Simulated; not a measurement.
# VAg3O4 (I-42m): the gap up the ladder of methods, part 2 of 2

What gap does each level of theory give for VAg3O4 (I-42m), and in what time?

Density functionals, hybrids and G0W0, plane waves, PAW. Known limits of the many-body steps: finite bands, screening cutoff and k mesh; no spin-orbit coupling in G0W0; no spin polarisation; d shells not analysed.

So far. Step 4 (HSE06 on the 4×4×4 mesh): Over mesh and listed points the gap is 2.015 eV, from k = (-0.221, 0.221, 0.221) to k = Γ. The least direct gap found is 2.334 eV, at k = Γ. HSE06 against LDA: 2.015 − 0.381 = +1.634 eV. The runs also differ in mesh (6×6×6 and 4×4×4), so how much of this comes from the functional alone is not known. Step 5 (HSE06+SOC on the 4×4×4 mesh): Over mesh and listed points the gap is 1.975 eV, from k = (0.250, -0.250, 0.250) to k = Γ.

In doubt: the elements are of a kind flagged for part-filled d or f shells, though by formal charges that shell is empty here, so the flag may not apply; the elements are of a kind flagged for part-filled d or f shells, though by formal charges that shell is empty here, so the flag may not apply.

**6. G0W0@LDA, 6×6×6 mesh, 315 empty bands, screening to 110 eV, hard PAW files**

G0W0 replaces the xc potential by a self-energy built once from the orbitals of the start. Levels are corrected in the window of bands that the input names, at points of the mesh.

This step: G0W0 on LDA, plane waves, PAW.

input.yaml

```yaml
crystal:
  lattice:
    - [-2.48975, 2.48975, 4.86355]
    - [2.48975, -2.48975, 4.86355]
    - [2.48975, 2.48975, -4.86355]
  atoms:
    - { symbol: V, position: [0.0, 0.0, 0.0] }
    - { symbol: Ag, position: [0.5, 0.5, 0.0] }
    - { symbol: Ag, position: [0.25, 0.75, 0.5] }
    - { symbol: Ag, position: [0.75, 0.25, 0.5] }
    - { symbol: O, position: [0.0992531875, 0.6972164769, 0.0] }
    - { symbol: O, position: [0.3027835231, 0.3027835231, 0.4020367107] }
    - { symbol: O, position: [0.6972164769, 0.0992531875, 0.0] }
    - { symbol: O, position: [0.9007468125, 0.9007468125, 0.5979632893] }
kpoints:
  mp_grid: { grid: [6, 6, 6] }
hamiltonian:
  xc: lda
  pseudopotentials: { kind: paw, source: dft }
scf:
  occupations: { method: fixed }
gw:
  n_empty_bands: 315
  ecut_chi: 110.0
  qp_bands: [v2, c2]
  qp_kpoints: band_edges
  screening: { model: contour_deformation }
```

Run with:

```bash
$ dft run input.yaml --threads 4 --pin off --max-ram 138240MiB --backend cuda --events-out ev --progress --plain --runs-dir out --devices 1 --max-vram 26GiB
```

Numbers of over 12 decimals in the logs are rounded to 6 here.

What it wrote:

```text
GPUs: using 1 of 1 available (devices: 1).
[...]
GPU FFT provider: cuFFT
GPU libraries: cuBLAS 13.8.2, cuFFT 12.4.0, cuSOLVER 12.3.4
Crystal: 8 atoms, lattice volume = 120.594 Å³
Basis set: ecut = 930 eV, 7777 PW (Γ)
Bands: 57, of which v1, the nominal top of the filled ones, is band 47 counted from 1 (46 counted from 0)
Symmetry: 8 space group operations
[...]
k-points: 30 of 216 (time reversal used)
[...]
1    49     11.6714   -16.7376    -6.2215   -24.3319  0.6859    13.1133    13.0442  root
[...]
29    46      9.1204   -31.8921     4.8032   -26.7139  0.7111     8.7407     8.7454  root
    29    47      9.1204   -31.8921     4.8032   -26.7139  0.7111     8.7407     8.7454  root
    29    48     11.2752   -14.6759    -5.0072   -20.7575  0.7277    12.3780    12.3495  root
    29    49     11.4757   -16.3940    -6.2275   -24.0112  0.6945    12.9316    12.8654  root
[key lines of the parts left out:]
SCF converged after 11 iterations
Free energy (F): -27490.686853 eV
Fermi energy:    9.415803 eV
```

The job ended after 5.3 min (1 × NVIDIA H100 80GB HBM3 (shared by 3 runs) with 4 threads of AMD EPYC 7R13 (Zen 3), shared host; peak memory 3.6 GiB).

Numbers from this step:

* bands summed: 362
* RPA ε∞ on this mesh (eigenvalues): 5.738, 5.738, 5.974
* plane waves in the screening matrix: 317
* G0W0 gap over the corrected points: 1.390 eV
* k of the valence top: 0.1667, -0.3333, 0.3333
* k of the conduction bottom: 0, 0, 0
* starting gap on the mesh: 0.4100 eV
* Z at the valence top: 0.7141
* Z at the conduction bottom: 0.7820
* least direct G0W0 gap over the corrected points: 1.690 eV

Over all 30 irreducible mesh points the G0W0 gap is 1.390 eV, from k = (0.167, -0.333, 0.333) to k = Γ. The LDA gap of this run on the mesh is 0.410 eV. The two states that bound the G0W0 gap lie that far apart at the start, so the correction of the gap is 1.390 − 0.410 = +0.980 eV.

**7. The ladder**

Each gap is the least one over the points named; times are wall times on shared hosts, not benchmarks. A G0W0 time includes the run's own self-consistent start. Runs with listed points see these and the mesh alone, so an edge that moves elsewhere is missed.

```
    level   mesh       files, cutoff  bands summed, screening                          points  gap (eV)             valence top  conduction bottom  least direct gap (eV)     time
      LDA  6×6×6  soft_1 PAW, 420 eV                        -                   mesh and path     0.381  (-0.221, 0.221, 0.221)                  Γ                  0.627    5.6 s
  LDA+SOC  6×6×6  soft_1 PAW, 420 eV                        -          mesh and listed points     0.349  (-0.221, 0.221, 0.221)                  Γ                  0.593    8.3 s
    HSE06  4×4×4  soft_1 PAW, 420 eV                        -          mesh and listed points     2.015  (-0.221, 0.221, 0.221)                  Γ                  2.334     29 s
HSE06+SOC  4×4×4  soft_1 PAW, 420 eV                        -          mesh and listed points     1.975  (0.250, -0.250, 0.250)                  Γ                  2.297     93 s
 G0W0@LDA  6×6×6    hard PAW, 930 eV              362, 110 eV  all 30 irreducible mesh points     1.390  (0.167, -0.333, 0.333)                  Γ                  1.690  5.3 min
```

**8. Summary of results**

```yaml
lda_over_mesh_and_path: 0.381 eV
lda_soc_over_mesh_and_listed_points: 0.349 eV
hse06_over_mesh_and_listed_points: 2.015 eV
hse06_soc_over_mesh_and_listed_points: 1.975 eV
g0w0_lda_over_all_30_irreducible_mesh_points: 1.390 eV
known_limits: finite bands, screening cutoff and k mesh; no spin-orbit coupling in G0W0; no spin polarisation; d shells not analysed
```

The rows run from 0.349 eV (LDA+SOC) to 2.015 eV (HSE06). They differ in mesh, files, plane-wave cutoff and the points over which the gap was sought as well as in level, so only pairs that share these are like for like. LDA+SOC against LDA: 0.349 − 0.381 = −0.032 eV, with the same mesh, set of files (read in its fully relativistic form for the spin-orbit run) and cutoff, and both edges at the same k points. The spin-orbit run sees mesh and listed points alone, so its gap is an upper bound: the coupling can move an edge off these points, the more so as this crystal has no centre of inversion, and the change over the zone, its sign included where it is small, is not known. G0W0@LDA moves the gap of its own start on the mesh by 1.390 − 0.410 = +0.980 eV, between the same two levels. Over mesh and path, LDA puts the valence top at k = (-0.221, 0.221, 0.221), where no G0W0 correction was computed. The G0W0 gap over the whole zone is therefore not known from this run; at its settings it can only be equal to or under the 1.390 eV found, and no correction is carried over from another point. For the start itself the gap is 0.381 eV over mesh and path and 0.410 eV on the mesh of the G0W0 run, in runs that differ in files (soft_1 PAW and hard PAW) and plane-wave cutoff (420 eV and 930 eV). What spin-orbit coupling does to the G0W0 levels was not computed, so no sum with the G0W0 gap is formed. For G0W0@LDA: no second run with other bands and screening cutoff is shown, so the distance to the basis limit is not known. The G0W0 runs are scalar-relativistic. The runs have no spin polarisation, and the cell holds V; whether a magnetic state lies lower is not shown here. One-shot GW is known to converge slowly in bands for compounds with shallow d shells. The cell holds Ag; the filling of the d shell and its place against the gap were not analysed here. Where d states form a band edge, one-shot GW is known to depend on its start; the orbital character of the edges was not analysed here. No pair of G0W0 runs that differ in the mesh alone is shown (6×6×6 is a supercell whose nearest images lie 30 Å apart), so the error from the mesh is not known here. G0W0 is shown with one set of atomic data (hard PAW), so the error from the files is not known here. Failed or unusable runs of this series, left out of the table: G0W0@LDA (8×8×8 mesh, hard PAW files, 930 eV, 315 empty bands) reached its time limit after 16 min; G0W0@HSE06 (6×6×6 mesh, hard PAW files, 930 eV, 717 empty bands) reached its time limit after 15 min.

[Paths, hosts, dates, memory and timing lines, banners, echoed tables and standing remarks are left out of the program output.]

[Logs are printed without paths, hosts, clocks, repeated set-up lines and the standing remarks that a program may print on its own settings, such as how far it seeks lower states.]

[Runs of the session that timed out or met a known fault of the program may be left out.]

[Cells called generated may have been cut or substituted from an entry of the Crystallography Open Database or the Materials Project.]

[Hosts, paths, dates, database ids (printed as entryN), source tags and the programs' standing remarks are cut or masked in the printed files.]

[Where an RPA ε∞ is given, it is that of the G0W0 mesh and is not shown converged in it. Names of k-points follow the symmetry that the program found, which can be lower than the space group named. Band edges on a path are those of the sampled points; other points can move an edge, and change direct to indirect where valleys lie close.]

[Hybrid gaps are those of their k-mesh and are not shown converged in it.]
